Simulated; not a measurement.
# Al2O3 (R-3c): V_Al-V_O, q = +1, part 2 of 2

Wanted: the geometry of V_Al-V_O at charge +1 in Al2O3 (R-3c), and the states that it brings. We take a cell of 80 host atoms with 1 Al and 1 O taken out.

Plane-wave PAW DFT, PBEsol; relaxation and single points of a defect supercell at fixed charge in a uniform background.

So far: The structure; Relaxation, PBEsol.

### Step 2. Relaxation, PBEsol (continued)

Level of this step: plane-wave PAW DFT, PBEsol; relaxation of all atoms of a defect supercell at fixed charge in a uniform background.

Relaxation path:

```tsv
step	energy less that of the first step (eV)	largest force component (eV/Å)
1	0.0000	3.7734
2	-2.8095	2.2508
3	-4.3087	0.2501
4	-4.3487	0.1198
5	-4.3539	0.0291
6	-4.3544	0.0219
7	-4.3545	0.0091
```

The atoms that moved most (Å, from the sites as typed, ahead of the random displacement, the mean shift of all atoms taken out):

```tsv
atom	dx	dy	dz	length
Al40	0.083	0.205	0.135	0.259
Al51	-0.006	-0.112	-0.138	0.178
O24	-0.098	-0.018	-0.137	0.169
Al52	0.061	-0.114	0.107	0.167
O25	-0.065	0.150	0.026	0.165
O19	-0.117	-0.109	0.024	0.162
Al1	0.003	-0.004	0.147	0.147
O17	0.059	-0.069	-0.095	0.132
```

The largest force component ends at 0.0091 eV/Å, within the tolerance of 0.02 eV/Å. The energy fell by 4.35 eV, counted from the randomly displaced start.

The atoms nearest to the centre after the run:

```tsv
atom	distance (Å)
O17	2.247
O46	2.295
Al51	2.357
O25	2.394
O19	2.398
O15	2.647
Al40	2.705
Al52	2.843
O55	2.856
```

### Step 3. Single point on the relaxed structure

This run also reports how far each state near the gap is spread.

The input, qp1.point/input.yaml:

```yaml
crystal:
  checkpoint: "../qp1.relax.run"
  host: checkpoint
total_charge: 1
basis:
  ecutwfc: 420
  xc_grid: 2
hamiltonian:
  xc: pbesol
kpoints:
  mp_grid: { grid: [1, 1, 1], shift: [0.25, 0.25, 0.25] }
scf:
  occupations: { method: fixed }
  max_iter: 60
output:
  forces: true
  eigenvalues: true
  charged_corrections:
    epsilon: [3.3, 3.3, 3.26]
    static_epsilon: [9.72, 9.72, 11.81]
    defect_position: [0.525524, 0.35206, 0.448988]
  eigenstates: { localisation: true }
  populations: true
checkpoint:
  read: "../qp1.relax.run"
  write: "../qp1.point.run"
  compress: false
  write_wavefunctions: false
  write_every: 100000
```

Run with:

```
$ dft run input.yaml --threads 4 --pin off --max-ram 6594MiB --backend cpu --events-out ev --progress --plain --runs-dir out
```

Numbers of over 12 decimals in the logs are rounded to 6 here.

Log:

```text
[...]
crystal.checkpoint: the structure is that of <dir>, a `relax` run, at its step 7: its result, under pbesol at a charge of 1 e; 78 atoms read, 0 with a starting moment; crystal.structure_sha256 for this input is
[...]
Crystal: 78 atoms, lattice volume = 684.980 Å³
Basis set: ecut = 420 eV, 13367 PW (Γ), exchange–correlation on 144×144×144 points (8 copies of the dense FFT grid, shifted against one another)
Bands: 265, of which v1, the nominal top of the filled ones, is band 187 counted from 1 (186 counted from 0)
Symmetry: 1 space group operations
[...]
k-points: 1
[...]
Stability of the state it starts from, as read at its close in the unpolarized treatment: not read negative (Ritz values of 1 − χ₀K, real part plus size of imaginary part, from 1.1 to 1.3, by its mixing steps under no symmetry)
[...]
SCF iter   1: F=—  HF=-42742.636220 eV  |F-HF|=—  |Δ(HF+E_count)|=         —  Δρ=8.76e-7  dr2=5.54e-9  ethr=4.62e-12  ⟨swp⟩=3.0  Hψ=623  notcnv=0
[...]
SCF iter   3: F=-42742.636220 eV  HF=-42742.636220 eV  |F-HF|=1.74e-8  |Δ(HF+E_count)|=   8.54e-9  Δρ=1.46e-6  dr2=1.96e-8  ethr=1.48e-12  ⟨swp⟩=2.0  Hψ=606  notcnv=0
SCF 1 converged in 3 iterations: F = -42742.636220 eV  dr2 = 1.96e-8
[...]
SCF converged after 3 iterations
Free energy (F): -42742.636220 eV
[...]
Internal energy: -42742.636220 eV  (E = F + TS)
E sigma→0 (E₀):  -42742.636220 eV
Fermi energy:    7.285440 eV
[...]
--- Forces (eV/Å), atoms counted from 1 ---
  atom   1  Al     0.00016896     0.00182403     0.00106765
  atom   2  Al     0.00133923    -0.00169555     0.00079045
  [... 12 atoms left out ...]
  atom  15  O      0.00063225    -0.00293915    -0.00081463
  [... 1 atom left out ...]
  atom  17  O     -0.00092175    -0.00174607    -0.00160222
  [... 1 atom left out ...]
  atom  19  O     -0.00376427    -0.00332742     0.00344083
  [... 5 atoms left out ...]
  atom  25  O     -0.00078117    -0.00107053    -0.00084259
  [... 14 atoms left out ...]
  atom  40  Al    -0.00011766    -0.00258678     0.00088714
  [... 5 atoms left out ...]
  atom  46  O      0.00073870    -0.00310692    -0.00051654
  [... 1 atom left out ...]
  atom  48  O     -0.00158464    -0.00030727     0.00057047
  [... 2 atoms left out ...]
  atom  51  Al     0.00003362    -0.00035935    -0.00017201
  atom  52  Al     0.00068600     0.00174802     0.00013636
  [... 2 atoms left out ...]
  atom  55  O     -0.00041708    -0.00019573    -0.00142018
  [... 23 atoms left out ...]
  max |Σ_I F_I| component: 3.00e-5 eV/Å
[...]
F Makov-Payne    = n/a  (the rows are of the electrons' constant alone; dft place-levels tells what screens the charge)
[...]
--- Band table (eV) ---
[...]
--- Löwdin populations: 78 sites ---
  site symbol       q [e]
     0     Al      1.7260
     1     Al      1.7270
  [... 12 atoms left out ...]
    14      O      6.7593
  [... 1 atom left out ...]
    16      O      6.7247
  [... 1 atom left out ...]
    18      O      6.6571
  [... 5 atoms left out ...]
    24      O      6.6587
  [... 14 atoms left out ...]
    39     Al      1.6839
  [... 5 atoms left out ...]
    45      O      6.7235
  [... 1 atom left out ...]
    47      O      6.7696
  [... 2 atoms left out ...]
    50     Al      1.6756
    51     Al      1.6956
  [... 2 atoms left out ...]
    54      O      6.7639
  [... 23 atoms left out ...]
  spilling = 0.008029 (of n_electrons = 374.000000)
```

The job ended after 9.3 s (4 threads of Arm Neoverse V2, shared host; peak memory 1.2 GiB).

From eigenstates.tsv, first k-point; energies on the run's zero. The participation number counts the atoms that a state is spread over, of 78; bands count from 0.

```tsv
spin	band	energy (eV)	occupation	participation	largest share on	share
both	181	6.954	2.00	24.8	O25	0.13
both	182	6.988	2.00	31.1	O9	0.08
both	183	7.041	2.00	30.4	O5	0.09
both	184	7.205	2.00	11.4	O17	0.24
both	185	7.257	2.00	13.4	O46	0.18
both	186	7.285	2.00	8.6	O24	0.28
both	187	7.377	0.00	12.0	O19	0.16
both	188	11.654	0.00	10.4	Al40	0.23
both	189	13.810	0.00	71.8	Al40	0.03
both	190	14.935	0.00	35.2	Al51	0.10
both	191	15.192	0.00	19.1	Al40	0.16
```

Under PBEsol at one point at (¼, ¼, ¼), the highest filled state is spread over 9 of 78 atoms, and the lowest empty one, 0.09 eV above it, is spread over 12 of 78 atoms.

Löwdin populations of the atoms near the centre, and their excess over far atoms of the same element, which can also hold differences between inequivalent host sites (the log counts sites from 0):

```tsv
atom	distance from the centre (Å)	electrons	excess
O17	2.25	6.725	-0.044
O46	2.30	6.724	-0.045
Al51	2.36	1.676	-0.049
O25	2.39	6.659	-0.110
O19	2.40	6.657	-0.111
O15	2.65	6.759	-0.009
Al40	2.70	1.684	-0.041
Al52	2.84	1.696	-0.029
```

From the caveats of place-levels on the PBEsol run of this state at one point at (¼, ¼, ¼), each cut to its opening words:

- charge +1: how wide its charge is, is not read beside other atoms or cores, and a band state would take no correction
- charge +1: its displacements don't fall off away from the defect: farther atoms stand 0.029 Å off the host's places

### Step 4. Outcome

* charge: +1
* total moment: none, the run has no spin polarisation
* energy over the lowest state of this charge, uncorrected: 0.17 eV
* energy gained in the first finished relaxation of this state as set up: 4.35 eV, from the randomly displaced start
* largest displacement from the ideal sites: 0.26 Å
* atoms nearest to the centre: O 2.25, O 2.30, Al 2.36, O 2.39, O 2.40, O 2.65, Al 2.70 Å
* correction by place-levels, image charge and alignment (PBEsol): -0.28 eV
* highest filled state at the first k-point: spread over 9 of 78 atoms
* lowest empty state at the first k-point: 0.09 eV above it, spread over 12 of 78 atoms

At charge +1 the cell relaxes by 4.35 eV from its start (a figure that depends in part on that start) in its first finished relaxation; after the last one (PBEsol) atoms stand up to 0.26 Å from the ideal sites; at the first k-point the highest filled state is spread over 9 of 78 atoms and the lowest empty one lies 0.09 eV above it. place-levels (PBEsol) holds charge +1 at 2 μB (lowest) and 0 μB (0.15 eV over the lowest), and puts (+1/0) at 0.26 eV above the valence top, with a gap of 6.03 eV. Another run of this charge, with another spin or start, lies 0.17 eV lower under PBEsol at one point at (¼, ¼, ¼), a margin that sampling or further relaxation can turn. The energy fell by 4.354 eV from the randomly displaced start; against the sites as typed, Al40 ends farthest off, by 0.26 Å, once the mean shift is taken out. What this leaves open: one k-point off the zone centre stands for the whole zone; PBEsol makes the gap too small and tends to spread out bound carriers.

[Logs are printed without paths, hosts, clocks, repeated set-up lines and the standing remarks that a program may print on its own settings, such as how far it seeks lower states.]

[Hosts, paths, dates, database ids (printed as entryN), source tags and the programs' standing remarks are cut or masked in the printed files.]

[A defect's name tells the site on which it was built; relaxed atoms can leave that site.]

[For some hosts the program warned that the k-mesh of the response run may be too coarse for force constants and the static dielectric constant; such warnings are not shown here.]
